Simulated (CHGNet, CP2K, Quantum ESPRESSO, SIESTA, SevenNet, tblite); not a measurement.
# Bulk modulus two ways: fluorite-type ScH2, an end member of the NbH2–ScH2 series (96 atoms), SevenNet 0

The cell holds 96 atoms (32 Sc and 64 H). Recipe: fluorite-type NbH2, 2 x 2 x 2 conventional cells, 32 of 32 Nb sites given to Sc at random (x = 1.000), lattice by Vegard's rule (a = 4.783 Å); every coordinate displaced by a Gaussian of 0.02 Å. Then the atoms were relaxed with SevenNet 0 in the fixed cell.

Calculated with SevenNet 0: SevenNet 0, trained on PBE(+U) plane-wave data, no dispersion term. The cell is scaled evenly by ±3 % in volume, and SevenNet 0 relaxes the atoms at each volume before the single point.

| volume (Å³/atom) | energy less the middle row's (meV/atom) | pressure (GPa) |
| --- | --- | --- |
| 8.8460 | 1.831 | 2.263 |
| 9.1196 | 0.000 | 0.043 |
| 9.3932 | 1.587 | -2.030 |

Task: Find the bulk modulus at the middle volume from the pressures and from the energies, and check the printed pressure against the slope of the energy (1 meV/Å³ = 0.16022 GPa).

**Working.**

The step is h = 0.2736 Å³. From pressures: B = −V dP/dV = 9.1196 × (2.263 − (-2.030)) / (2 × 0.2736) = 71.5 GPa.

From energies: B = V d²E/dV² = 9.1196 × (1.831 + (1.587)) / 0.2736² = 416.4 meV/Å³ = 66.7 GPa.

Slope: P = −dE/dV = −(1.587 − (1.831)) / (2 × 0.2736) = 0.446 meV/Å³ = 0.07 GPa, against 0.04 GPa printed.

The two moduli agree within 7 %.

A central difference over ±3 % overstates P by about B(1 + B′)(0.03)²/6, some 0.05 GPa for B′ = 4.

Limits: three points, a static cell at zero temperature, the cell shape held.

Measured cost of this study's runs, whether or not they are used above (ScH2, 96 atoms), on shared hosts:

| program | run | level | k-mesh | basis | hardware | runs | wall time |
| --- | --- | --- | --- | --- | --- | --- | --- |
| Quantum ESPRESSO's pw.x | SCF | PBE | 1×1×1 | – | 2 MPI ranks of Arm Neoverse V2 | 3 | 1.9 to 2 min each |

[Hosts, paths, dates, database ids (printed as entryN), source tags and the programs' standing remarks are cut or masked in the printed files.]

[This study's Quantum ESPRESSO runs used version 7.5.]
